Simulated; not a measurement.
# GdBi: which magnetic order is lowest

Aim: find out whether GdBi carries moments, and which collinear order costs least.

Method: PBEsol with U = 3.6 eV on Gd f; plane-wave spin-polarised DFT, collinear, default PAW files, self-consistent single point.

In doubt: couplings from runs with rigid moments are approximate, which bears on exchange couplings and what follows from them.

### Step 1. The structure

The structure is cubic, space group Fm-3m (No. 225). Conventional cell: a = 6.388 Å, b = 6.388 Å, c = 6.388 Å, α = 90.00°, β = 90.00°, γ = 90.00°. Gd has 6 Bi at 3.19 Å nearest. Nearest to Bi lie 6 Gd at 3.19 Å. Farther neighbours are not listed.

### Step 2. Start 1: ferro +

The density is converged from the given moments; the state reached depends on that start.

All moments start parallel, the simplest order.

input.yaml reads:

```yaml
crystal:
  lattice:
    - [0.0, 3.1941487437, 3.1941487437]
    - [3.1941487437, 0.0, 3.1941487437]
    - [3.1941487437, 3.1941487437, 0.0]
  atoms:
    - { symbol: Gd, position: [0.0, 0.0, 0.0], spin: 7.0 }
    - { symbol: Bi, position: [0.5, 0.5, 0.5] }
magnetization:
  spin_polarized: true
kpoints:
  mp_grid: { grid: [12, 12, 12] }
hamiltonian:
  xc: pbesol
  hubbard: { sites: [{ species: Gd, l: f, u_eff: 3.6 }] }
scf:
  occupations: { method: fermi_dirac, width: 0.1 }
  lower_state_search: "off"
checkpoint:
  write: ground.run
  compress: false
  write_wavefunctions: false
  write_every: 100000
```

Run with:

```bash
$ dft run input.yaml --threads 2 --pin off --max-ram 5120MiB --backend cpu --events-out ev --progress --plain --runs-dir out
```

Numbers of over 12 decimals in the logs are rounded to 6 here.

Log:

```text
Gd: projections on atomic orbitals take those of the free atom [Kr 4d10] 4f7 5s2 5p6 5d1 6s2, of charge +0.00 (hamiltonian.pseudopotentials.projection_atoms); the dataset's partial waves leave at most 2.5e-4 of an orbital's norm unspanned inside its sphere
Bi: projections on atomic orbitals take those of the free atom [Xe 4f14] 5d10 6s2 6p3, of charge +0.00 (hamiltonian.pseudopotentials.projection_atoms); the dataset's partial waves leave at most 4.7e-5 of an orbital's norm unspanned inside its sphere
Engine: dft, aarch64-unknown-linux-gnu
Pseudopotentials: kind: paw
Pseudopotential: Gd, paw, valence charge 18, recommended cutoff 420 eV (normal), Gd.paw
Pseudopotential: Bi, paw, valence charge 15, recommended cutoff 420 eV (normal), Bi.paw
Functional definition: PBEsol
  exchange = pbesol_x
  correlation = pbesol_c
Crystal: 2 atoms, lattice volume = 65.177 Å³
Basis set: ecut = 420 eV, 1243 PW (Γ)
Bands: 24, of which v1, the nominal top of the filled ones, is band 17 counted from 1 (16 counted from 0)
Symmetry: 48 space group operations
Space group: Fm-3m (ITA 225), of the structure as read, at distance tolerance 4.0e-5 Å
Magnetic group: BNS 225.116 (UNI 1618), of the structure as read, at distance tolerance 4.0e-5 Å
k-points: 72 of 1728
Non-local potential: Gd, projectors of the file, l = 0: 3, l = 1: 2, l = 2: 2, l = 3: 3
Non-local potential: Bi, projectors of the file, l = 0: 2, l = 1: 2, l = 2: 2, l = 3: 2
PAW form: soft (Blöchl's): semilocal exchange-correlation on the pseudo side does not see the compensation charge
PAW frozen core: Gd, regenerated for the run's functional, and the local potential with it (the file was generated under x = pbe(κ = 0.804, μ = 0.219515), c = pbe(β = 0.066725))
PAW frozen core: Bi, regenerated for the run's functional, and the local potential with it (the file was generated under x = pbe(κ = 0.804, μ = 0.219515), c = pbe(β = 0.066725))
PAW one-centre angular grid: Gd, 590 points (default); XC on 64 Gauss nodes
PAW one-centre angular grid: Bi, 590 points (default); XC on 64 Gauss nodes
Initial density: superposition of atomic densities (chi_scale 0.1, normalization cell, long waves kept (reshape's long-wave potential 0.00 eV rms))
Starting moments: Σ|m| = 7 μB on 1 of 2 sites
Initial wavefunctions: pseudopotential atomic-orbital guess
Functional: x = pbesol(κ = 0.804, μ = 0.123457), c = pbesol(β = 0.046)
SCF iter   1: F=—  HF=-21468.972427 eV  |F-HF|=—  |Δ(HF+E_count)|=         —  Δρ=1.82e-1 (↑1.82e-1 ↓1.77e-1)  dr2=1.62e0  dr2_m=1.90e1  M=6.998 μB ∫|m|=7.175 μB  β_m=1.00  ethr=3.10e-3  ⟨swp⟩=5.0  Hψ=13115  notcnv=0
preconditioner: auto → Kerker (q_TF=auto, 2.436 Å⁻¹)  [metal: Δε(μ)=0.027 eV  Ē_g=14.704 eV  σ=0.100 eV  W_gap=0.07  n_scr=14 (ndim 8)  ℏωp=25.6 eV  f_vac=0.000  D(μ)=2.04/eV (n_scr^D=14)]
spin=Collinear: Kerker preconditioning applied to the charge; magnetization (m = ρ↑ − ρ↓) channel mixes plain (no charge-response kernel on spin).
SCF iter   2: F=—  HF=-21465.942346 eV  |F-HF|=—  |Δ(HF+E_count)|=    3.03e0  Δρ=3.83e-2 (↑1.96e-2 ↓3.83e-2)  dr2=5.43e-1  dr2_m=3.93e-1  M=7.021 μB ∫|m|=7.227 μB  β_m=1.00  ethr=3.10e-3  ⟨swp⟩=2.1  Hψ=8081  notcnv=0
SCF iter   3: F=—  HF=-21468.178429 eV  |F-HF|=—  |Δ(HF+E_count)|=    2.24e0  Δρ=1.01e-2 (↑9.84e-3 ↓1.01e-2)  dr2=2.32e-1  dr2_m=9.11e-4  M=7.000 μB ∫|m|=7.175 μB  β_m=1.00  ethr=1.64e-3  ⟨swp⟩=2.0  Hψ=6174  notcnv=0
SCF iter   4: F=—  HF=-21470.025921 eV  |F-HF|=—  |Δ(HF+E_count)|=    1.85e0  Δρ=2.84e-3 (↑2.31e-3 ↓2.84e-3)  dr2=9.16e-3  dr2_m=4.41e-4  M=7.009 μB ∫|m|=7.177 μB  β_m=1.00  ethr=7.03e-4  ⟨swp⟩=2.0  Hψ=7479  notcnv=0
SCF iter   5: F=—  HF=-21470.879620 eV  |F-HF|=—  |Δ(HF+E_count)|=   8.54e-1  Δρ=2.07e-3 (↑2.07e-3 ↓1.85e-3)  dr2=1.25e-2  dr2_m=1.72e-4  M=7.017 μB ∫|m|=7.189 μB  β_m=1.00  ethr=2.78e-5  ⟨swp⟩=2.4  Hψ=6897  notcnv=0
SCF iter   6: F=—  HF=-21471.307716 eV  |F-HF|=—  |Δ(HF+E_count)|=   4.28e-1  Δρ=1.64e-3 (↑1.64e-3 ↓8.22e-4)  dr2=4.94e-3  dr2_m=1.94e-4  M=7.020 μB ∫|m|=7.194 μB  β_m=1.00  ethr=2.78e-5  ⟨swp⟩=2.1  Hψ=6601  notcnv=0
SCF iter   7: F=—  HF=-21471.518822 eV  |F-HF|=—  |Δ(HF+E_count)|=   2.11e-1  Δρ=5.19e-4 (↑2.79e-4 ↓5.19e-4)  dr2=1.57e-4  dr2_m=3.54e-5  M=7.019 μB ∫|m|=7.194 μB  β_m=0.30  ethr=1.50e-5  ⟨swp⟩=2.0  Hψ=6385  notcnv=0
Mixer restart at iter 7: flushing history
spin-set hold released at iteration 7 (site moments contracting): the magnetisation degrees of freedom join the quasi-Newton model from the next iteration; the mixer history was flushed
SCF iter   8: F=—  HF=-21471.622290 eV  |F-HF|=—  |Δ(HF+E_count)|=   1.03e-1  Δρ=5.67e-4 (↑2.97e-4 ↓5.67e-4)  dr2=1.27e-4  dr2_m=8.18e-5  M=7.019 μB ∫|m|=7.195 μB  β_m=0.65  ethr=4.76e-7  ⟨swp⟩=2.0  Hψ=6977  notcnv=0
SCF iter   9: F=—  HF=-21471.725911 eV  |F-HF|=—  |Δ(HF+E_count)|=   1.04e-1  Δρ=4.89e-4 (↑4.89e-4 ↓2.26e-4)  dr2=1.35e-4  dr2_m=6.41e-5  M=7.021 μB ∫|m|=7.197 μB  β_m=0.76  ethr=3.84e-7  ⟨swp⟩=3.0  Hψ=8171  notcnv=0
SCF iter  10: F=—  HF=-21471.725917 eV  |F-HF|=—  |Δ(HF+E_count)|=   6.04e-6  Δρ=1.19e-4 (↑6.44e-5 ↓1.19e-4)  dr2=4.95e-6  dr2_m=4.23e-6  M=7.021 μB ∫|m|=7.198 μB  β_m=0.86  ethr=3.84e-7  ⟨swp⟩=2.0  Hψ=5759  notcnv=0
SCF iter  11: F=—  HF=-21471.725919 eV  |F-HF|=—  |Δ(HF+E_count)|=   1.78e-6  Δρ=1.16e-4 (↑1.16e-4 ↓4.92e-5)  dr2=1.82e-5  dr2_m=1.02e-6  M=7.021 μB ∫|m|=7.198 μB  β_m=0.68  ethr=1.50e-8  ⟨swp⟩=2.5  Hψ=6125  notcnv=0
SCF iter  12: F=—  HF=-21471.725908 eV  |F-HF|=—  |Δ(HF+E_count)|=   1.14e-5  Δρ=4.03e-5 (↑4.03e-5 ↓1.70e-5)  dr2=2.44e-6  dr2_m=1.61e-7  M=7.021 μB ∫|m|=7.198 μB  β_m=0.84  ethr=1.50e-8  ⟨swp⟩=2.0  Hψ=5850  notcnv=0
SCF iter  13: F=—  HF=-21471.725906 eV  |F-HF|=—  |Δ(HF+E_count)|=   1.66e-6  Δρ=6.44e-6 (↑6.44e-6 ↓3.67e-6)  dr2=7.51e-8  dr2_m=6.67e-9  M=7.021 μB ∫|m|=7.198 μB  β_m=0.92  ethr=3.03e-10  ⟨swp⟩=2.0  Hψ=10681  notcnv=0
SCF iter  14: F=-21471.725906 eV  HF=-21471.725906 eV  |F-HF|=1.48e-9  |Δ(HF+E_count)|=   4.19e-8  Δρ=1.08e-6 (↑1.08e-6 ↓1.03e-6)  dr2=4.80e-9  dr2_m=1.80e-11  M=7.021 μB ∫|m|=7.198 μB  ethr=2.28e-10  ⟨swp⟩=2.6  Hψ=6969  notcnv=0
SCF 1 converged in 14 iterations: F = -21471.725906 eV  dr2 = 4.80e-9
  greatest PAW one-centre occupation: 0.998 electrons in one spin orbital (limit 2), on the Gd atom at site 0 (counted from 0), in its partial waves of l = 0
SCF converged after 14 iterations
Magnetization: 7.0212 μB (20.0106 up, 12.9894 down)
Absolute magnetization: 7.1999 μB (∫|ρ↑−ρ↓|, with the PAW one-centre terms)
Spin contamination: 0.0241 ħ² per cell (⟨S²⟩ above its minimum at these occupations)
Per-site moments (μB) at R_I (Å): [(7.048108, 1.317586), (-0.070385, 1.317586)]
Free energy (F): -21471.725906 eV
Harris-Foulkes:  -21471.725906 eV  (|F-HF|=1.48e-9)
Internal energy: -21471.715355 eV  (E = F + TS)
E sigma→0 (E₀):  -21471.720631 eV
Entropy (-TS):   -0.010551 eV (-5.275 meV/atom)
Fermi energy:    11.332898 eV
--- Per-component energies (eV) ---
  E_band       = -148.486699
  E_kinetic    = 707.375864
  E_local      = -3678.522001  (includes V_loc(G=0)·N_el)
  E_nonlocal   = 849.106069
  E_hartree    = 1387.115745
  E_xc         = -381.491073
  E_vxc        = -396.258033  (∫ρ·V_xc dr)
  E_hubbard    = 0.082320  (on-site DFT+U / exact-exchange correction)
  E_vhub       = -12.508810  (the Hubbard potential's part of the band-sum identity)
  E_paw        = -16856.080672  (= ΣΔE_a)
  E_vpaw       = -391.913997  (= ΣTr[D̂ρ^β])
  E_aug_tail   = -0.000472  (compensation charges beyond the density's cutoff)
  E_ewald      = -3500.052059
  E_core_change = 0.750923  (= ΣΔE_core)
  E_smearing   = -0.010551  (= −TS)
  E_closure    = -0.000000  (closes the sum)
  Σ components = -21471.725906   (vs F -21471.725906, Δ=0.00e0)
Occupation matrices written to <dir>
```

It took 9.6 s on 2 threads of Arm Neoverse V2, shared host; peak memory 0.5 GiB; 18 s of CPU time.

The column dr2 measures how far the density is from self-consistency, as an energy; F and HF (Harris–Foulkes) agree once it is small.

Site moment by atom:

```csv
atom,site moment (μB)
Gd1,7.05
Bi2,-0.07
```

The run ends ferromagnetic, with moments up to 7.05 μB.

### Step 3. Order 2, typed as antiferro q=(0,0,1/2) +−

Wavevectors q are in fractions of the reciprocal vectors of the first cell as typed.

Now an order with opposed moments, at the same cutoff and smearing.

The cell is doubled to 4 atoms to hold this order.

input.yaml, the sections that differ from step 2:

```yaml
crystal:
  lattice:
    - [0.0, 3.1941487437, 3.1941487437]
    - [3.1941487437, 0.0, 3.1941487437]
    - [6.3882974874, 6.3882974874, 0.0]
  atoms:
    - { symbol: Gd, position: [0.0, 0.0, 0.0], spin: 7.0 }
    - { symbol: Gd, position: [0.0, 0.0, 0.5], spin: -7.0 }
    - { symbol: Bi, position: [0.5, 0.5, 0.25] }
    - { symbol: Bi, position: [0.5, 0.5, 0.75] }
kpoints:
  mp_grid: { grid: [12, 12, 6] }
# magnetization, hamiltonian, scf, checkpoint: as in step 2
```

Log:

```text
[...]
Crystal: 4 atoms, lattice volume = 130.354 Å³
Basis set: ecut = 420 eV, 2503 PW (Γ)
Bands: 48, of which v1, the nominal top of the filled ones, is band 33 counted from 1 (32 counted from 0)
Symmetry: 12 space group operations
[...]
k-points: 98 of 864
[...]
Starting moments: Σ|m| = 14 μB on 2 of 4 sites
Starting magnetic order: antiferromagnet; a translation exchanges its spin sublattices: spin-degenerate at every k-point
[...]
SCF iter   1: F=—  HF=-42938.202406 eV  |F-HF|=—  |Δ(HF+E_count)|=         —  Δρ=1.82e-1 (↑1.82e-1 ↓1.82e-1)  dr2=3.00e0  dr2_m=3.92e1  M=0.000 μB ∫|m|=14.977 μB  β_m=1.00  ethr=3.10e-3  ⟨swp⟩=6.1  Hψ=16755  notcnv=0
[...]
SCF iter  13: F=-42943.471504 eV  HF=-42943.471504 eV  |F-HF|=1.61e-9  |Δ(HF+E_count)|=   2.43e-8  Δρ=1.08e-6 (↑1.08e-6 ↓1.08e-6)  dr2=8.18e-9  dr2_m=4.68e-11  M=0.000 μB ∫|m|=14.551 μB  ethr=1.52e-10  ⟨swp⟩=3.0  Hψ=10099  notcnv=0
SCF 1 converged in 13 iterations: F = -42943.471504 eV  dr2 = 8.18e-9
[...]
SCF converged after 13 iterations
Magnetization: 0.0000 μB (33.0000 up, 33.0000 down)
Absolute magnetization: 14.5506 μB (∫|ρ↑−ρ↓|, with the PAW one-centre terms)
[...]
Per-site moments (μB) at R_I (Å): [(7.096998, 1.317586), (-7.096998, 1.317586), (-1.6189011292572189e-16, 1.317586), (1.468424714099965e-16, 1.317586)]
Free energy (F): -42943.471504 eV
[...]
Internal energy: -42943.449287 eV  (E = F + TS)
E sigma→0 (E₀):  -42943.460395 eV
Entropy (-TS):   -0.022217 eV (-5.554 meV/atom)
Fermi energy:    11.341515 eV
[...]
Occupation matrices written to <dir>
```

Run time: 27 s. Hardware: 2 threads; peak memory 1.1 GiB.

Site moment by atom:

```csv
atom,site moment (μB)
Gd1,7.10
Gd2,-7.10
Bi3,0.00
Bi4,0.00
```

The run ends antiferromagnetic, with moments up to 7.10 μB, 4.92 meV an atom below the first run in free energy.

### Step 4. Order 3, typed as antiferro q=(0,1/2,1/2) +−

The density is converged from the given moments; the state reached depends on that start.

The cell is doubled to 4 atoms to hold this order.

This run holds the same structure in another cell (b 4.517 → 9.034 Å, c 9.034 → 7.824 Å, α 60.0 → 30.0°, β 60.0 → 54.7°).

input.yaml, the sections that differ from step 3:

```yaml
crystal:
  lattice:
    - [0.0, 3.1941487437, 3.1941487437]
    - [6.3882974874, 0.0, 6.3882974874]
    - [6.3882974874, 3.1941487437, 3.1941487437]
  atoms:
    - { symbol: Gd, position: [0.0, 0.0, 0.0], spin: 7.0 }
    - { symbol: Gd, position: [0.0, 0.5, 0.0], spin: -7.0 }
    - { symbol: Bi, position: [0.5, 0.0, 0.5] }
    - { symbol: Bi, position: [0.5, 0.5, 0.5] }
kpoints:
  mp_grid: { grid: [12, 6, 12] }
# magnetization, hamiltonian, scf, checkpoint: as in step 3
```

Log:

```text
[...]
Crystal: 4 atoms, lattice volume = 130.354 Å³
Basis set: ecut = 420 eV, 2509 PW (Γ)
Bands: 48, of which v1, the nominal top of the filled ones, is band 33 counted from 1 (32 counted from 0)
Symmetry: 16 space group operations
[...]
k-points: 100 of 864
[...]
Starting moments: Σ|m| = 14 μB on 2 of 4 sites
[...]
Absolute magnetization: 14.4105 μB (∫|ρ↑−ρ↓|, with the PAW one-centre terms)
[...]
Per-site moments (μB) at R_I (Å): [(7.069847, 1.317586), (-7.069847, 1.317586), (0.028428, 1.317586), (-0.028428, 1.317586)]
Free energy (F): -42943.458074 eV
[...]
Internal energy: -42943.436582 eV  (E = F + TS)
E sigma→0 (E₀):  -42943.447328 eV
Entropy (-TS):   -0.021492 eV (-5.373 meV/atom)
Fermi energy:    11.337060 eV
[...]
Occupation matrices written to <dir>
[key lines of the parts left out:]
SCF converged after 13 iterations
Magnetization: 0.0000 μB (33.0000 up, 33.0000 down)
```

Run time: 26 s. Hardware: 2 threads; peak memory 1.2 GiB; 51 s of CPU time.

Site moment by atom:

```csv
atom,site moment (μB)
Gd1,7.07
Gd2,-7.07
Bi3,0.03
Bi4,-0.03
```

The run ends antiferromagnetic, with moments up to 7.07 μB, 1.57 meV an atom below the first run in free energy.

### Step 5. Energies of the orders

Lowest of the starts tried; no proof of the ground state. Ranking, by row:

```csv
typed order,final state,order kept,energy over the lowest (meV an atom),energy (meV a magnetic atom),largest moment (μB),net moment (μB a cell),atoms
"antiferro q=(0,0,1/2) +-",antiferromagnetic,yes,0,0,7.097,0,4
"antiferro q=(0,1/2,1/2) +-",antiferromagnetic,yes,3.357,6.715,7.07,0,4
ferro +,ferromagnetic,yes,4.923,9.846,7.048,7.021,2
```

### Step 6. Check by the couplings

Couplings from a run on the lowest state (rigid moments), the nearest shells, then any above a tenth of the largest J:

```csv
pair,distance (Å),mean J (meV),range within the shell (meV)
Gd–Gd,4.52,-0.0949,0.042
Gd–Gd,6.39,-0.597,0
Gd–Gd,7.82,-0.0400,0
Gd–Gd,9.03,0.0107,0
Gd–Gd,10.10,-0.0349,0
```

With E = −Σ J e·e over ordered pairs, summed pair by pair out to 11.06 Å, the orders cost (meV a magnetic atom):

```csv
typed order,self-consistent,from the couplings
"antiferro q=(0,0,1/2) +-",0.0,0.0
"antiferro q=(0,1/2,1/2) +-",6.7,6.4
ferro +,9.8,10.3
```

### Step 7. What came out

```
lowest state found                : antiferromagnetic (typed antiferro q=(0,0,1/2) +−)
largest site moment in that state : 7.10 μB
net moment a cell in that state   : 0 μB
next state                        : antiferromagnetic, 6.72 meV a magnetic atom higher
```

Of the runs that finished, the antiferromagnetic state from the start «antiferro q=(0,0,1/2) +−» lies lowest, with moments up to 7.10 μB, 6.7 meV a magnetic atom below the next, another antiferromagnetic state. The moments on Gd change by no more than 1 % between the orders, so they keep their size. The couplings rank the orders as the self-consistent runs do; the largest miss is 0.451 meV, on an order at 9.85 meV.

Caveats: Only free energies at a smearing of 0.1 eV are compared; with states at the Fermi level the differences shift at zero width. Only 3 distinct end states were reached, which is no proof of the ground state: further patterns and wavevectors are not in the ranking. The cell is a computed entry of a database, at its computed volume; whether it is the phase that this substance takes at low temperature was not checked, so the results belong to this structure alone. The program's own search for lower states was off in the run that this rests on. The 4f shell is half filled, so it carries no orbital moment to first order.

[Logs and program files are shortened in this print: banners, set-up blocks, solver, clock and traceback lines can be left out without a mark of their own.]

[Logs are printed without paths, hosts, clocks, repeated set-up lines and the standing remarks that a program may print on its own settings, such as how far it seeks lower states.]

[Hosts, paths, dates, database ids (printed as entryN), source tags and the programs' standing remarks are cut or masked in the printed files.]

[Where a cell is said to come from a database of computed structures, the database is the Materials Project.]
